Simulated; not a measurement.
# Polarisability and absorbance of two-dimensional TePtSe (model structure), part 2 of 2

A sheet has no bulk dielectric constant, so the results for TePtSe (model structure) are given per area. The structure is a model built here, which may or may not match a known phase.

DFT, PBE, plane-wave PAW, default files, scalar-relativistic, independent-particle optical response without local fields.

So far: Starting point; Relaxation.

## 3. Ground state and bands

First the ground state: is it a metal or has it a gap?

This step: DFT, PBE, plane-wave PAW, default files, scalar-relativistic, ground state.

input.yaml reads:

```yaml
crystal:
  lattice:
    - [3.8924600384, 0.0, 0.0]
    - [-1.9462300192, 3.3709692764, 0.0]
    - [0.0, 0.0, 28.7964945828]
  atoms:
    - { symbol: Pt, position: [0.3333333333, 0.6666666667, 0.3243405876] }
    - { symbol: Te, position: [0.6666666667, 0.3333333333, 0.2754630999] }
    - { symbol: Se, position: [0.0, 0.0, 0.3690902839] }
  periodic: [true, true, false]
kpoints:
  mp_grid: { grid: [8, 8, 1] }
  band_path:
    path:
      - [0.0, 0.0, 0.0]
      - [0.5, 0.0, 0.0]
      - [0.33333333, 0.33333333, 0.0]
      - [0.0, 0.0, 0.0]
    npoints: 20
scf:
  occupations: { method: fermi_dirac, width: 0.05 }
  n_extra_bands: 7
hamiltonian:
  xc: pbe
  pseudopotentials: { kind: paw }
output:
  forces: true
  stress: true
  populations: true
  write_bands: true
```

Command:

```console
dft run input.yaml --threads 4 --pin off --max-ram 8192MiB --backend cpu --events-out ev --progress --plain --runs-dir out
```

Numbers of over 12 decimals in the logs are rounded to 6 here.

Output:

```text
[...]
Crystal: 3 atoms, lattice volume = 377.849 Å³
Basis set: ecut = 420 eV, 7441 PW (Γ), exchange–correlation on 54×54×400 points (8 copies of the dense FFT grid, shifted against one another)
Bands: 32, of which v1, the nominal top of the filled ones, is band 25 counted from 1 (24 counted from 0)
Symmetry: 6 space group operations
[...]
k-points: 10 of 64 (time reversal used)
[...]
SCF iter   1: F=—  HF=-24973.112735 eV  |F-HF|=—  |Δ(HF+E_count)|=         —  Δρ=1.52e-3  dr2=1.52e-2  ethr=1.77e-3  ⟨swp⟩=14.7  Hψ=2317  notcnv=0  defer=6
[...]
SCF iter   8: F=-24973.109391 eV  HF=-24973.109391 eV  |F-HF|=1.98e-8  |Δ(HF+E_count)|=   2.39e-7  Δρ=1.66e-6  dr2=1.23e-8  ethr=2.00e-10  ⟨swp⟩=20.8  Hψ=2007  notcnv=0
SCF 1 converged in 8 iterations: F = -24973.109391 eV  dr2 = 1.23e-8
[...]
NSCF: frozen V_eff on 61 k-points
SCF converged after 8 iterations
Free energy (F): -24973.109391 eV
[...]
Internal energy: -24973.109383 eV  (E = F + TS)
E sigma→0 (E₀):  -24973.109387 eV
Entropy (-TS):   -0.000008 eV (-0.003 meV/atom)
Fermi energy:    -4.743954 eV
[...]
--- Forces (eV/Å), atoms counted from 1 ---
  atom   1  Pt     0.00000000     0.00000000    -0.00413989
  atom   2  Te     0.00000000    -0.00000000     0.00048669
  atom   3  Se    -0.00000000     0.00000000     0.00368225
  max |Σ_I F_I| component: 2.90e-5 eV/Å
--- 2D stress c σ (N/m, compression-positive) ---
        0.011394       0.000000       0.000000
        0.000000       0.011394       0.000000
        0.000000       0.000000       0.000000
  P = ½ c Tr σ = 0.0114 N/m
--- Band table (eV; the first three rows and the last of 10) ---
  k-point 0: bands = [... 21 lower, -6.8714, -5.7737, -5.2480, -5.2480, -2.5637, -2.5637, -1.3874, -0.3737, ... 3 higher]
  k-point 1: bands = [... 21 lower, -7.1984, -5.6985, -5.4234, -5.3349, -3.5169, -2.7866, -0.9412, -0.0521, ... 3 higher]
  k-point 2: bands = [... 21 lower, -7.6634, -6.1815, -5.7879, -5.5243, -4.1945, -2.9757, -0.5657, -0.1865, ... 3 higher]
  k-point 9: bands = [... 21 lower, -8.0246, -7.5024, -6.6583, -6.4020, -4.1287, -3.4039, -0.2993, 1.5809, ... 3 higher]
  the weakly bound empty levels are not read free of the cell's end (no_gap_told)
--- Löwdin populations: 3 sites ---
  site symbol       q [e]
     0     Pt     17.5929
     1     Te     15.9572
     2     Se     16.2298
  spilling = 0.004404 (of n_electrons = 50.000000)
```

Wall time 5.7 s (4 threads of Intel Xeon 6975P-C (Granite Rapids), shared host); peak memory 0.96 GiB; 21 s of CPU time.

Read-outs, printed or worked out from the files:

```
free energy                  : -24973.1094 eV
Fermi energy                 : -4.744 eV
gap by band count            : 1.053 eV
electrons                    : 50
symmetry operations          : 6
gap on the path              : 1.032 eV
least direct gap on the path : 1.207 eV
```

There is a gap, 1.03 eV on the path, so no carriers' term is needed.

Electronic bands along the path, in eV, zero at the Fermi level; v1 is the highest filled band, c1 the lowest empty one:

| point | v4 | v3 | v2 | v1 | c1 | c2 | c3 | c4 |
| --- | --- | --- | --- | --- | --- | --- | --- | --- |
| Γ | -2.13 | -1.03 | -0.50 | -0.50 | 2.18 | 2.18 | 3.36 | 4.37 |
| halfway | -2.92 | -1.44 | -1.04 | -0.78 | 0.55 | 1.77 | 4.18 | 4.56 |
| M | -3.04 | -2.76 | -2.39 | -1.93 | 1.48 | 1.87 | 3.29 | 5.02 |
| halfway | -3.18 | -2.91 | -1.95 | -1.68 | 0.92 | 1.46 | 4.03 | 6.13 |
| K | -3.35 | -2.69 | -1.89 | -1.72 | 0.56 | 1.27 | 4.55 | 6.33 |
| halfway | -3.00 | -1.57 | -1.54 | -0.64 | 0.88 | 1.04 | 4.77 | 4.95 |
| Γ | -2.13 | -1.03 | -0.50 | -0.50 | 2.18 | 2.18 | 3.36 | 4.37 |

## 4. Spectrum

The spectrum is a sum over vertical transitions between filled and empty bands at the fixed density, so many empty bands are needed.

This step: DFT, PBE, plane-wave PAW, default files, scalar-relativistic, independent-particle optical response without local fields.

input.yaml, the sections that differ from step 3:

```yaml
kpoints:
  mp_grid: { grid: [8, 8, 1] }
scf:
  occupations: { method: fixed }
output:
  optics:
    e_range: [0, 12]
    de: 0.05
    sigma: 0.1
    nscf_kmesh: { grid: [15, 15, 1] }
    bands: { spectra_wanted_up_to: 12 }
# crystal, hamiltonian: as in step 3
```

Output:

```text
[...]
Crystal: 3 atoms, lattice volume = 377.849 Å³
Basis set: ecut = 420 eV, 7441 PW (Γ)
Bands: 30, of which v1, the nominal top of the filled ones, is band 25 counted from 1 (24 counted from 0)
Symmetry: 6 space group operations
[...]
k-points: 10 of 64 (time reversal used)
[...]
SCF iter   1: F=—  HF=-24973.113072 eV  |F-HF|=—  |Δ(HF+E_count)|=         —  Δρ=1.49e-3  dr2=1.34e-2  ethr=1.77e-3  ⟨swp⟩=7.6  Hψ=1451  notcnv=0  defer=30
[...]
SCF iter  13: F=-24973.109382 eV  HF=-24973.109382 eV  |F-HF|=1.42e-10  |Δ(HF+E_count)|=  6.55e-11  Δρ=1.13e-8  dr2=5.27e-12  ethr=1.00e-12  ⟨swp⟩=2.2  Hψ=552  notcnv=0
SCF 1 converged in 13 iterations: F = -24973.109382 eV  dr2 = 5.27e-12
[...]
output.optics: what the bands over the 71 summed would add to eps1, eps2 and the energy-loss function is held between a lower and an upper bound (9 Lanczos steps). eps1, eps2 and their loss function (loss_summed_bands) are given on every row as the summed bands alone make them. Along an axis, on a row where the two bounds hold the loss function to about 1 % of the greater of itself and 0.5 % of |1/eps|, its cell (loss_completed) is given, with the completed eps1 and eps2 that it is formed of (a cell that is left empty reads nan in the table and null in the record). The two bounds hold it so along every axis on all 241 rows up to 12.000 eV. [rest of the remark cut]
SCF converged after 13 iterations
Free energy (F): -24973.109382 eV
[...]
Internal energy: -24973.109382 eV  (E = F + TS)
E sigma→0 (E₀):  -24973.109382 eV
Fermi energy:    -5.247972 eV
[...]
--- Band table (eV; the first three rows and the last of 10) ---
  k-point 0: bands = [... 21 lower, -6.8714, -5.7737, -5.2480, -5.2480, -2.5636, -2.5636, -1.3869 (-1.3872°), -0.3771, ... 1 higher]
  k-point 1: bands = [... 21 lower, -7.1984, -5.6985, -5.4234, -5.3348, -3.5169, -2.7866, -0.9407 (-0.9418°), -0.0541, ... 1 higher]
  k-point 2: bands = [... 21 lower, -7.6634, -6.1815, -5.7878, -5.5242, -4.1945, -2.9757, -0.5656 (-0.5656°), -0.1861, ... 1 higher]
  k-point 9: bands = [... 21 lower, -8.0246, -7.5024, -6.6582, -6.4020, -4.1287, -3.4038, -0.2993, 1.5810, ... 1 higher]
  ° read free of the cell's end (the report's vacuum.weakly_bound_levels)
```

Run time: 33 s. Hardware: 4 threads; peak memory 1.5 GiB; 2.1 min of CPU time.

This step gave:

```
static polarisability along x                         : 10.63 Å
onset (0.5 % absorbance, or the direct gap if higher) : 1.222 eV
strongest absorbance peak                             : 5.610 eV
peak absorbance                                       : 20.01 %
least direct gap on the mesh                          : 1.222 eV
bands summed                                          : 71
spectra valid up to                                   : 17.97 eV
program's estimate of the k-sum error in Im epsilon   : 0.11 %
electrons in the f-sum                                : 22.03
```

The absorbance of the free sheet, E ∥ x or y has structure finer than the step of the table below, so its rows give means over 0.5 eV, whole bins alone (the curve runs from 0 to 12 eV). Peaks (eV: height): 1.50: 16.9, 2.60: 16.1, 5.60: 20.0, 10.95: 12.8.

Absorbance of the free sheet, E ∥ x or y against photon energy; means over each step:

| photon energy (eV) | absorbance of the free sheet, E ∥ x or y (%) |
| --- | --- |
| 0.5 | 0 |
| 1.0 | 1.62 |
| 1.5 | 14.5 |
| 2.0 | 12.1 |
| 2.5 | 13.0 |
| 3.0 | 10.3 |
| 3.5 | 9.22 |
| 4.0 | 6.51 |
| 4.5 | 6.07 |
| 5.0 | 9.87 |
| 5.5 | 17.2 |
| 6.0 | 14.5 |
| 6.5 | 11.0 |
| 7.0 | 5.59 |
| 7.5 | 5.31 |
| 8.0 | 5.02 |
| 8.5 | 5.70 |
| 9.0 | 7.83 |
| 9.5 | 7.06 |
| 10.0 | 8.61 |
| 10.5 | 9.91 |
| 11.0 | 10.5 |
| 11.5 | 9.38 |

The Im polarisability per area, E ∥ x or y has structure finer than the step of the table below, so its rows give means over 0.5 eV, whole bins alone (the curve runs from 0 to 12 eV). Peaks (eV: height): 1.50: 21.5, 2.55: 11.9, 5.60: 7.12.

Im polarisability per area, E ∥ x or y against photon energy; means over each step:

| photon energy (eV) | Im polarisability per area, E ∥ x or y (Å) |
| --- | --- |
| 0.5 | 0 |
| 1.0 | 2.30 |
| 1.5 | 17.9 |
| 2.0 | 11.1 |
| 2.5 | 9.47 |
| 3.0 | 6.11 |
| 3.5 | 4.61 |
| 4.0 | 2.74 |
| 4.5 | 2.26 |
| 5.0 | 3.45 |
| 5.5 | 6.02 |
| 6.0 | 4.48 |
| 6.5 | 3.01 |
| 7.0 | 1.34 |
| 7.5 | 1.18 |
| 8.0 | 1.04 |
| 8.5 | 1.12 |
| 9.0 | 1.49 |
| 9.5 | 1.26 |
| 10.0 | 1.48 |
| 10.5 | 1.65 |
| 11.0 | 1.69 |
| 11.5 | 1.42 |

Table of Re polarisability per area, E ∥ x or y by photon energy:

| photon energy (eV) | Re polarisability per area, E ∥ x or y (Å) |
| --- | --- |
| 0.00 | 10.6 |
| 0.25 | 10.8 |
| 0.50 | 11.5 |
| 0.75 | 12.9 |
| 1.00 | 16.9 |
| 1.25 | 22.3 |
| 1.50 | 10.7 |
| 1.75 | 2.42 |
| 2.00 | -0.761 |
| 2.25 | 0.928 |
| 2.50 | 3.10 |
| 2.75 | -2.91 |
| 3.00 | -2.23 |
| 3.25 | -1.10 |
| 3.50 | -1.32 |
| 3.75 | -1.55 |
| 4.00 | -0.678 |
| 4.25 | -0.182 |
| 4.50 | 0.831 |
| 4.75 | 1.27 |
| 5.00 | 1.98 |
| 5.25 | 2.02 |
| 5.50 | 1.02 |
| 5.75 | -2.32 |
| 6.00 | -1.46 |
| 6.25 | -2.65 |
| 6.50 | -2.52 |
| 6.75 | -2.99 |
| 7.00 | -1.94 |
| 7.25 | -1.42 |
| 7.50 | -1.26 |
| 7.75 | -1.01 |
| 8.00 | -0.699 |
| 8.25 | -0.637 |
| 8.50 | -0.306 |
| 8.75 | -0.242 |
| 9.00 | -0.228 |
| 9.25 | -0.555 |
| 9.50 | -0.507 |
| 9.75 | -0.123 |
| 10.00 | -0.107 |
| 10.25 | -0.209 |
| 10.50 | -0.654 |
| 10.75 | -0.437 |
| 11.00 | -0.894 |
| 11.25 | -0.675 |
| 11.50 | -1.17 |
| 11.75 | -0.997 |
| 12.00 | -0.768 |

## 5. Static response with local fields

A static field by perturbation theory: the induced potential is included, and the Born charges come with it.

This step: DFT, PBE, plane-wave PAW, default files, scalar-relativistic, static field response by perturbation theory with local fields.

Changes to input.yaml since step 4:

```diff
@@ -17,8 +17,2 @@
   pseudopotentials: { kind: paw }
-output:
-  optics:
-    e_range: [0, 12]
-    de: 0.05
-    sigma: 0.1
-    nscf_kmesh: { grid: [15, 15, 1] }
-    bands: { spectra_wanted_up_to: 12 }
+dielectric: {}
```

Output:

```text
[...]
Crystal: 3 atoms, lattice volume = 377.849 Å³
Basis set: ecut = 420 eV, 7441 PW (Γ), exchange–correlation on 54×54×400 points (8 copies of the dense FFT grid, shifted against one another)
Bands: 30, of which v1, the nominal top of the filled ones, is band 25 counted from 1 (24 counted from 0)
Symmetry: 6 space group operations
k-points: 21 of 64 (irreducible under 2 space group operations, time reversal used)
[...]
SCF iter   1: F=—  HF=-24973.115233 eV  |F-HF|=—  |Δ(HF+E_count)|=         —  Δρ=1.49e-3  dr2=1.35e-2  ethr=1.77e-3  ⟨swp⟩=7.4  Hψ=2919  notcnv=0  defer=63
[...]
SCF iter  10: F=-24973.109390 eV  HF=-24973.109390 eV  |F-HF|=4.51e-10  |Δ(HF+E_count)|=   6.10e-9  Δρ=9.58e-8  dr2=3.89e-11  ethr=1.00e-12  ⟨swp⟩=22.7  Hψ=4046  notcnv=0
SCF 1 converged in 10 iterations: F = -24973.109390 eV  dr2 = 3.89e-11
[...]
DFPT response loops at Γ: preconditioner auto → none (the input reference at scf.mixing.eps_inf says where Resta's filter doesn't serve); β = 0.50; Broyden in place of MSR1
── the response to a field inside a basis, on 12×12×1 k-points: an SCF that follows is theirs, and a resumed run solves both again ──
Bands: 26, of which v1, the nominal top of the filled ones, is band 25 counted from 1 (24 counted from 0)
k-points: 42 of 144 (irreducible under 2 space group operations, time reversal used)
[...]
Eigensolver: Dense (42 Hₖ)
SCF iter   1: F=—  HF=-24973.091752 eV  |F-HF|=—  |Δ(HF+E_count)|=         —  Δρ=1.07e-4  dr2=2.35e-5  ethr=1.00e-1
[...]
SCF iter   5: F=-24973.091756 eV  HF=-24973.091756 eV  |F-HF|=1.68e-7  |Δ(HF+E_count)|=   1.55e-9  Δρ=3.58e-6  dr2=5.58e-8  ethr=1.95e-9
SCF 1 converged in 5 iterations: F = -24973.091756 eV  dr2 = 5.58e-8
[...]
SCF converged after 10 iterations
Free energy (F): -24973.109390 eV
[...]
Internal energy: -24973.109390 eV  (E = F + TS)
E sigma→0 (E₀):  -24973.109390 eV
Fermi energy:    -5.248020 eV
[...]
--- Band table (eV; the first three rows and the last of 21) ---
  k-point 0: bands = [... 21 lower, -6.8715, -5.7737, -5.2480, -5.2480, -2.5637, -2.5637, -1.3875 (-1.3879°), -0.3757, ... 1 higher]
  k-point 1: bands = [... 21 lower, -7.1984, -5.6986, -5.4235, -5.3349, -3.5170, -2.7866, -0.9416 (-0.9427°), -0.0535, ... 1 higher]
  k-point 2: bands = [... 21 lower, -7.6635, -6.1815, -5.7879, -5.5243, -4.1945, -2.9757, -0.5657 (-0.5657°), -0.1871, ... 1 higher]
  k-point 20: bands = [... 21 lower, -7.8028, -7.2428, -6.9085, -5.9334, -4.1758, -3.3341, -0.1852, 0.9144, ... 1 higher]
  ° read free of the cell's end (the report's vacuum.weakly_bound_levels)
--- Dielectric response (ions clamped): 3 representative field directions + reference, inside a basis on a mesh of 144 k-points (Σ response iterations 18) ---
  ε∞ (high-frequency dielectric tensor):
        5.291350     0.000000     0.000000
        0.000000     5.291350     0.000000
        0.000000     0.000000     1.180585
  α∞ (the layer's polarisability for a field applied outside it; Å, Gaussian; ε∞ is over the cell's 28.796 Å):
        9.833853     0.000000     0.000000
        0.000000     9.833853     0.000000
        0.000000     0.000000     0.413820
  Born effective charges Z* (e; rows j = field, columns β = displacement):
    site 0:
         1.97603   -0.00000   -0.00000
        -0.00000    1.97603    0.00000
         0.00000    0.00000   -0.03547
    site 1:
        -0.18749    0.00000   -0.00000
         0.00000   -0.18749   -0.00000
         0.00000   -0.00000    0.02893
    site 2:
        -1.78854    0.00000    0.00000
         0.00000   -1.78854   -0.00000
         0.00000   -0.00000    0.00653
  Z* charge neutrality: 1.466e-3 e pre-enforcement
  solved inside a basis spanned on kpoints, on 12×12×1 k-points, its susceptibility summed on 16×16×2: ε∞ is read to err by 2.1e-2, Z* by 2.0e-2 e (field_mesh: kpoints solves on kpoints); Z* is corrected for what the basis lacks
```

Run time: 41 s. Hardware: 4 threads; peak memory 1.7 GiB.

This step gave:

* static polarisability along x: 9.834 Å

Polarisability per area with local fields (Å):

```
9.83 0.00 0.00
0.00 9.83 0.00
0.00 0.00 0.41
```

Diagonal elements. Born, by row:

| atom | Z*xx (e) | Z*yy (e) | Z*zz (e) |
| --- | --- | --- | --- |
| Pt1 | 1.976 | 1.976 | -0.035 |
| Te2 | -0.187 | -0.187 | 0.029 |
| Se3 | -1.789 | -1.789 | 0.007 |

The principal values of the polarisability per area with local fields are 0.41, 9.83 and 9.83 Å.

## 6. Outcome

| Item | Value |
| --- | --- |
| gap on the path | 1.03 eV |
| least direct gap on the path | 1.21 eV |
| static polarisability along x | 10.6 Å |
| onset (0.5 % absorbance, or the direct gap if higher) | 1.22 eV |
| strongest absorbance peak | 5.61 eV |
| peak absorbance | 20.0 % |
| static polarisability along x (static response with local fields) | 9.83 Å |

In words: At this level (PBE, independent particles) the TePtSe sheet has a static in-plane polarisability of 10.63 Å (9.83 Å with local fields) and absorbs 9.0 % of green light at normal incidence. The gap is indirect (1.03 eV), so absorption without phonons can begin only at the direct gap of 1.21 eV. Lines 0.1 eV wide carry a tail of absorption under the direct gap, past the threshold already at 1.06 eV. In the base run the highest peak of the absorbance is 20.0 % of normally incident light, at 5.61 eV (E ∥ x, up to 12 eV). With local fields and the functional's kernel the static response is 9.83 against 10.6 for independent particles (-8 %). In the base spectrum excitons and phonon-assisted transitions are missing, and so are local fields; PBE gaps are as a rule too small, which pulls the onset down and the polarisability up. In the base run ε includes the program's bounded estimate of what the bands above those summed add. Spin-orbit coupling is left out although heavy atoms are present. In the base run the cell is 28.8 Å high, and the in-plane polarisability is (ε − 1) times that height over 4π; a run in another cell uses its own height.

[Logs are printed without paths, hosts, clocks, repeated set-up lines and the standing remarks that a program may print on its own settings, such as how far it seeks lower states.]

[Hosts, paths, dates, database ids (printed as entryN), source tags and the programs' standing remarks are cut or masked in the printed files.]
